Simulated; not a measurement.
# Direct or indirect: CaSe (Fm-3m)

```cif
data_structure
_symmetry_space_group_name_H-M 'P 1'
_symmetry_Int_Tables_number 1
_cell_length_a 4.1804
_cell_length_b 4.1804
_cell_length_c 4.1804
_cell_angle_alpha 60.000
_cell_angle_beta 60.000
_cell_angle_gamma 60.000
_cell_volume 51.66
loop_
_atom_site_label
_atom_site_type_symbol
_atom_site_fract_x
_atom_site_fract_y
_atom_site_fract_z
_atom_site_occupancy
Se1 Se 0.50000 0.50000 0.50000 1
Ca1 Ca 0.00000 0.00000 0.00000 1
```

Method: PBE, independent particles, without spin-orbit coupling, line width 0.15 eV (Gaussian). The band structure gives a fundamental gap of 2.03 eV. The spectrum of vertical transitions near the edge:

| E (eV) | Im ε, E ∥ xyz |
| --- | --- |
| 1.56 | 0.00 |
| 1.68 | 0.00 |
| 1.80 | 0.00 |
| 1.92 | 0.00 |
| 2.04 | 0.00 |
| 2.16 | 0.00 |
| 2.28 | 0.00 |
| 2.40 | 0.00 |
| 2.52 | 0.00 |
| 2.64 | 0.00 |
| 2.76 | 0.04 |
| 2.88 | 0.33 |
| 3.00 | 1.21 |
| 3.12 | 2.37 |
| 3.24 | 3.29 |
| 3.36 | 4.06 |
| 3.48 | 4.88 |
| 3.60 | 5.82 |
| 3.72 | 6.74 |
| 3.84 | 7.21 |
| 3.96 | 7.28 |
| 4.08 | 7.26 |
| 4.20 | 7.31 |

(1) Is the gap direct or indirect, and about where do vertical transitions set in?

Answers

(1) Indirect, by the band path, whose least direct gap is 2.96 eV. The curves fit this: they stay near zero above 2.03 eV and rise only from about 3.0 eV, though a forbidden direct transition would look alike. Lines are broadened by 0.15 eV, which spreads the edge, and phonons, which would give weak absorption from the fundamental gap up, are left out.

Measured cost of the runs behind these results (PBE, CaSe, 2 atoms, k-mesh 7×7×7, cutoff 420 eV), all on 4 threads of Intel Xeon Platinum 8559C (Emerald Rapids), shared host:

| run | dense mesh | wall time |
| --- | --- | --- |
| SCF and bands | – | 0.73 s |
| SCF and optical response | 10×10×10 | 5.2 s |

[Logs are printed without paths, hosts, clocks, repeated set-up lines and the standing remarks that a program may print on its own settings, such as how far it seeks lower states.]
